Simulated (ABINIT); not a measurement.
# FeS2 (Marcasite): G0W0 on several meshes in ABINIT, part 2 of 2

Aim: the GW shift of FeS2 (Marcasite) against the k mesh.

ABINIT 10.8.3; PBE and many-body steps on it, plane waves. Known limits of the many-body steps: not at the basis limit; no spin polarisation; d states lean on the start; coarse k mesh.

So far. Step 4 (4×2×4): The gap on the mesh goes from 0.81 eV to 0.53 eV, a correction of −0.28 eV. Step 5 (Empty states on the mesh, 2×2×2 mesh, 139 bands): On this mesh the gap is 0.903 eV.

## 7. 2×2×2

This step: G0W0 on PBE, plane waves, norm-conserving pseudopotentials.

The input, run.abi:

```
acell 3*1.0 Angstrom
rprim 
  4.444600000000 0.000000000000 0.000000000000
  0.000000000000 5.424600000000 0.000000000000
  0.000000000000 0.000000000000 3.386400000000
ntypat 2
znucl 26 16
natom 6
typat 1 1 2 2 2 2
xred 
  0.000000000000 0.000000000000 0.000000000000
  0.500000000000 0.500000000000 0.500000000000
  0.200400000000 0.378700000000 0.000000000000
  0.799600000000 0.621300000000 0.000000000000
  0.700400000000 0.121300000000 0.500000000000
  0.299600000000 0.878700000000 0.500000000000
pp_dirpath "pseudos"
pseudos "Fe.upf, S.upf"
ecut 41
ngkpt 2 2 2
nshiftk 1
shiftk 0 0 0
kptopt 1
chksymbreak 0
istwfk *1
occopt 1
irdwfk 1
optdriver 4
nband 127
gwcalctyp 0
ecutsigx 41
symsigma 1
nkptgw 3
kptgw 
  0.5000000000 0.0000000000 0.0000000000
  0.0000000000 0.5000000000 0.5000000000
  0.0000000000 0.0000000000 0.0000000000
bdgw 
  27 30
  27 30
  27 30
ecuteps 5.2
irdscr 1
ppmodel 1
indata_prefix "in"
outdata_prefix "out"
tmpdata_prefix "tmp"
```

The run is started by

```
$ OMP_NUM_THREADS=1 mpirun -n 16 abinit run.abi > log
```

Numbers of over 12 decimals in the logs are rounded to 6 here.

Log:

```text
.Version 10.8.3 of ABINIT. v10.8.2 released Aug 2026.

 Symmetries : space group Pn n m (# 58); Bravais oP (primitive ortho.)
[... echo of the input left out ...]
== DATASET  1 ==================================================================
-   mpi_nproc: 16, omp_nthreads: 1 (-1 if OMP is not activated)

--- !DatasetInfo
iteration_state: {dtset: 1, }
dimensions: {natom: 6, nkpt: 8, mband: 127, nsppol: 1, nspinor: 1, nspden: 1, mpw: 6944, }
cutoff_energies: {ecut:  41.0, pawecutdg:  -1.0, }
electrons: {nelect:   5.60000000E+01, charge:   0.00000000E+00, occopt:   1.00000000E+00, tsmear:   1.00000000E-02, }

 SIGMA: Calculation of the GW corrections

 Based on a program developped by R.W. Godby, V. Olevano, G. Onida, and L. Reining.
 Incorporated in ABINIT by V. Olevano, G.-M. Rignanese, and M. Torrent.
.Using double precision arithmetic ; gwpc =  8

[... cell and pseudopotentials left out ...]
--------------------------------------------------------------------------------

 ==== K-mesh for the wavefunctions ====
 Number of points in the irreducible wedge :     8
[... list of points left out ...]
 Together with  8 symmetry operations and time-reversal symmetry
 yields     8 points in the full Brillouin Zone.

 ==== Q-mesh for screening function ====
 Number of points in the irreducible wedge :     8
[... list of points left out ...]
 Together with  8 symmetry operations and time-reversal symmetry
 yields     8 points in the full Brillouin Zone.

 vcoul_init : cutoff-mode = AUXILIARY_FUNCTION
 q-points for optical limit:   1
     1)      0.000010    0.000020    0.000030
 setmesh: FFT mesh size selected  =    50x   60x   40
          total number of points  =       120000

 Number of electrons calculated from density =   56.0000; Expected =   56.0000
[...]
number of plane-waves for wavefunctions          6907
 number of bands                                   127
 number of q-points in IBZ                           8
 number of frequencies                               2
 number of real frequencies                          1
 number of imag frequencies                          1

 matrix elements of self-energy operator (all in [eV])

 Perturbative Calculation

--- !SelfEnergy_ee
iteration_state: {dtset: 1, }
kpoint     : [   0.500,    0.000,    0.000, ]
spin       : 1
KS_gap     :    1.773
QP_gap     :    2.021
Delta_QP_KS:    0.249
data: !SigmaeeData |
     Band     E0 <VxcDFT>   SigX SigC(E0)      Z dSigC/dE  Sig(E)    E-E0       E
       27   9.187 -22.800 -25.764   4.190   0.742  -0.348 -21.890   0.910  10.096
       28   9.187 -22.800 -25.764   4.190   0.742  -0.348 -21.890   0.910  10.096
       29  10.959 -22.014 -16.269  -4.192   0.746  -0.340 -20.856   1.158  12.118
[...]
--- !SelfEnergy_ee
iteration_state: {dtset: 1, }
kpoint     : [   0.000,    0.500,    0.500, ]
spin       : 1
KS_gap     :    1.134
QP_gap     :    1.461
Delta_QP_KS:    0.327
data: !SigmaeeData |
     Band     E0 <VxcDFT>   SigX SigC(E0)      Z dSigC/dE  Sig(E)    E-E0       E
[...]
--- !SelfEnergy_ee
iteration_state: {dtset: 1, }
kpoint     : [   0.000,    0.000,    0.000, ]
spin       : 1
KS_gap     :    1.739
QP_gap     :    0.993
Delta_QP_KS:   -0.746
data: !SigmaeeData |
     Band     E0 <VxcDFT>   SigX SigC(E0)      Z dSigC/dE  Sig(E)    E-E0       E
[...]
29  10.492 -13.153  -9.097  -3.476   0.791  -0.264 -12.694   0.459  10.951
       30  10.678 -26.684 -21.958  -2.653   0.727  -0.376 -25.178   1.506  12.184

== END DATASET(S) ==============================================================
================================================================================

 -outvars: echo values of variables after computation  --------
           etotal      0.0000000000E+00
            nband         127
             nkpt           8
          spgroup          58
 [... the other variables as echoed above ...]

 Calculation completed.
```

Elapsed: 12 s, on 16 MPI ranks of Arm Neoverse N1, shared host; peak memory 3.2 GiB; 3.1 min of CPU time.

Numbers from this step:

| Item | Value |
| --- | --- |
| G0W0 gap on the points computed | 0.7590 eV |
| starting gap on the mesh | 0.9034 eV |
| k of the valence top | 0, 0.5, 0.5 |
| k of the conduction bottom | 0, 0, 0 |
| Z at the valence top | 0.713 |
| Z at the conduction bottom | 0.791 |
| least direct G0W0 gap on the computed points | 0.9920 eV |

Against G0W0 in ABINIT (4×2×4 mesh, 127 bands, screening to 141.5 eV, Godby-Needs plasmon pole), the gap moves by +0.227 eV.

## 8. Empty states on the mesh, 4×4×4 mesh, 139 bands

This step: DFT, PBE, plane waves, norm-conserving pseudopotentials.

Changes to run.abi since step 7:

```diff
@@ -19,3 +19,3 @@
 ecut 41
-ngkpt 2 2 2
+ngkpt 4 4 4
 nshiftk 1
@@ -24,22 +24,10 @@
 chksymbreak 0
+iscf -2
+irdden 1
 istwfk *1
-occopt 1
-irdwfk 1
-optdriver 4
-nband 127
-gwcalctyp 0
-ecutsigx 41
-symsigma 1
-nkptgw 3
-kptgw 
-  0.5000000000 0.0000000000 0.0000000000
-  0.0000000000 0.5000000000 0.5000000000
-  0.0000000000 0.0000000000 0.0000000000
-bdgw 
-  27 30
-  27 30
-  27 30
-ecuteps 5.2
-irdscr 1
-ppmodel 1
+nband 139
+nbdbuf 12
+tolwfr 1e-09
+nstep 60
+prtvol 0
 indata_prefix "in"
```

Log:

```text
.Version 10.8.3 of ABINIT. v10.8.2 released Aug 2026.

 Symmetries : space group Pn n m (# 58); Bravais oP (primitive ortho.)
[... echo of the input left out ...]
== DATASET  1 ==================================================================
-   mpi_nproc: 16, omp_nthreads: 1 (-1 if OMP is not activated)
-    --> not optimal distribution: autoparal keyword recommended in input file <--

--- !DatasetInfo
iteration_state: {dtset: 1, }
dimensions: {natom: 6, nkpt: 27, mband: 139, nsppol: 1, nspinor: 1, nspden: 1, mpw: 6944, }
cutoff_energies: {ecut:  41.0, pawecutdg:  -1.0, }
[...]
2.23084    2.23243    2.23588    2.25172    2.25731    2.25803    2.29637    2.30302
   2.34777    2.35336    2.35682    2.39115    2.39587    2.41357    2.42937    2.43256
   2.44922    2.48630    2.48876
 prteigrs : prtvol=0 or 1, do not print more k-points.

== END DATASET(S) ==============================================================
================================================================================

 -outvars: echo values of variables after computation  --------
            nband         139
             nkpt          27
          spgroup          58
 [... the other variables as echoed above ...]

 Calculation completed.
```

Wall time 1.9 min (16 MPI ranks); peak memory 1.6 GiB; 30 min of CPU time.

Numbers from this step:

| Quantity | Value |
| --- | --- |
| gap | 0.8106 eV |
| k of the valence top | 0, 0.5, 0.25 |
| k of the conduction bottom | 0, 0.5, 0.5 |
| least direct gap | 1.109 eV |
| k points computed | 27 |
| lowest point of the top converged band, above the valence top | 52.7626 eV |

On this mesh the gap is 0.811 eV.

## 9. Screening, 4×4×4 mesh, 127 bands, screening to 141.5 eV

This step: RPA screening on PBE, plane waves, norm-conserving pseudopotentials.

Changes to run.abi since step 8:

```diff
@@ -24,10 +24,11 @@
 chksymbreak 0
-iscf -2
-irdden 1
 istwfk *1
-nband 139
-nbdbuf 12
-tolwfr 1e-09
-nstep 60
-prtvol 0
+occopt 1
+irdwfk 1
+optdriver 3
+nband 127
+ecuteps 5.2
+inclvkb 2
+awtr 1
+symchi 1
 indata_prefix "in"
```

Log:

```text
.Version 10.8.3 of ABINIT. v10.8.2 released Aug 2026.

 Symmetries : space group Pn n m (# 58); Bravais oP (primitive ortho.)
[... echo of the input left out ...]
== DATASET  1 ==================================================================
-   mpi_nproc: 16, omp_nthreads: 1 (-1 if OMP is not activated)

--- !DatasetInfo
iteration_state: {dtset: 1, }
dimensions: {natom: 6, nkpt: 27, mband: 127, nsppol: 1, nspinor: 1, nspden: 1, mpw: 6944, }
cutoff_energies: {ecut:  41.0, pawecutdg:  -1.0, }
[...]
--------------------------------------------------------------------------------
[... chi0 elements left out ...]
 For q-point:  0.000010 0.000020 0.000030
  dielectric constant =  19.8971
  dielectric constant without local fields =  20.6352

  Average fulfillment of the sum rule on Im[epsilon] for q-point    1 :     50.06  [%]
[... wings left out ...]
  q-point number  2        q = ( 0.250000, 0.000000, 0.000000) [r.l.u.]
--------------------------------------------------------------------------------
[... chi0 elements left out ...]
  Average fulfillment of the sum rule on Im[epsilon] for q-point    2 :     59.11  [%]

 [... 25 further q-points ...]
```

The job ended after 11 min (16 MPI ranks; peak memory 16 GiB).

This step gave:

| Quantity | Value |
| --- | --- |
| ε∞ with local fields, on this mesh, along the program's q direction | 19.90 |
| the same without local fields | 20.64 |
| plasma frequency | 30.75 eV |
| plane waves in the screening matrix | 321 |

## 10. 4×4×4

This step: G0W0 on PBE, plane waves, norm-conserving pseudopotentials.

Changes to run.abi since step 9:

```diff
@@ -27,8 +27,21 @@
 irdwfk 1
-optdriver 3
+optdriver 4
 nband 127
+gwcalctyp 0
+ecutsigx 41
+symsigma 1
+nkptgw 4
+kptgw 
+  0.0000000000 0.5000000000 0.2500000000
+  0.0000000000 0.5000000000 0.5000000000
+  0.2500000000 0.2500000000 0.2500000000
+  0.0000000000 0.0000000000 0.0000000000
+bdgw 
+  27 30
+  27 30
+  27 30
+  27 30
 ecuteps 5.2
-inclvkb 2
-awtr 1
-symchi 1
+irdscr 1
+ppmodel 1
 indata_prefix "in"
```

Log:

```text
.Version 10.8.3 of ABINIT. v10.8.2 released Aug 2026.

 Symmetries : space group Pn n m (# 58); Bravais oP (primitive ortho.)
[... echo of the input left out ...]
== DATASET  1 ==================================================================
-   mpi_nproc: 16, omp_nthreads: 1 (-1 if OMP is not activated)

--- !DatasetInfo
iteration_state: {dtset: 1, }
dimensions: {natom: 6, nkpt: 27, mband: 127, nsppol: 1, nspinor: 1, nspden: 1, mpw: 6944, }
cutoff_energies: {ecut:  41.0, pawecutdg:  -1.0, }
[...]
Band     E0 <VxcDFT>   SigX SigC(E0)      Z dSigC/dE  Sig(E)    E-E0       E
[...]
29  10.492 -13.171  -9.507  -3.355   0.787  -0.271 -12.928   0.243  10.735
       30  10.678 -26.706 -22.398  -2.530   0.722  -0.386 -25.423   1.283  11.960

== END DATASET(S) ==============================================================
================================================================================

 -outvars: echo values of variables after computation  --------
           etotal      0.0000000000E+00
            nband         127
             nkpt          27
          spgroup          58
 [... the other variables as echoed above ...]

 Calculation completed.
```

Run time: 55 s. Hardware: 16 MPI ranks; peak memory 7.8 GiB; 15 min of CPU time.

This step gave:

```yaml
g0w0_gap_on_the_mesh: 0.5270 eV
starting_gap_on_the_mesh: 0.8106 eV
k_of_the_valence_top: 0, 0.5, 0.25
k_of_the_conduction_bottom: 0, 0, 0
least_direct_g0w0_gap_on_the_computed_points: 0.9500 eV
```

Against G0W0 in ABINIT (4×2×4 mesh, 127 bands, screening to 141.5 eV, Godby-Needs plasmon pole), the gap moves by −0.005 eV.

## 11. The runs together

Times are wall times on 16 MPI ranks of Arm Neoverse N1, shared host, good to a factor of about two. A run's time includes the screening step that it read.

```tsv
run	mesh	bands	screening cutoff (eV)	DFT gap (eV)	gap on the mesh (eV)	direct (eV)	ε∞ used	time
4×2×4	4×2×4	127	141.5	0.811	0.532	0.963	19.75	5.7 min
2×2×2	2×2×2	127	141.5	0.903	0.759	0.992	18.19	60 s
4×4×4	4×4×4	127	141.5	0.811	0.527	0.950	19.90	12 min
```

## 12. Outcome

```json
{"4×2×4": "0.532 eV", "2×2×2": "0.759 eV", "4×4×4": "0.527 eV", "known limits": "not at the basis limit; no spin polarisation; d states lean on the start; coarse k mesh"}
```

In words: 2×2×2: +0.227 eV against 4×2×4, +0.093 eV of it in the start. 4×4×4: −0.005 eV against 4×2×4. Bands and cutoff are finite, so the gap is not at the basis limit. The miss can reach some tenths of an eV and take either sign; the mesh is an error of its own. The 4×2×4 mesh is coarse for this cell, which bears on the long-range parts of exchange and screening. The runs have no spin polarisation. For a closed low-spin shell that is the natural state; where a d or f shell is open it is a constraint, and the gap is then not the crystal's own. With d states at the gap, one-shot GW leans hard on its start.

[Paths, hosts, dates, memory and timing lines, banners, echoed tables and standing remarks are left out of the program output.]

[Logs are printed without paths, hosts, clocks, repeated set-up lines and the standing remarks that a program may print on its own settings, such as how far it seeks lower states.]

[Runs of the session that timed out or met a known fault of the program may be left out.]

[Hosts, paths, dates, database ids (printed as entryN), source tags and the programs' standing remarks are cut or masked in the printed files.]

[G0W0 gaps are taken among the corrected bands and points alone; a level outside them can change the order at an edge.]

[Where the unnamed code stands beside ABINIT at settings called matched, ABINIT's density can come from a denser mesh and the files from another edition; pairs whose starting gaps differed by over 0.03 eV were left out, so agreement reads better than it is.]
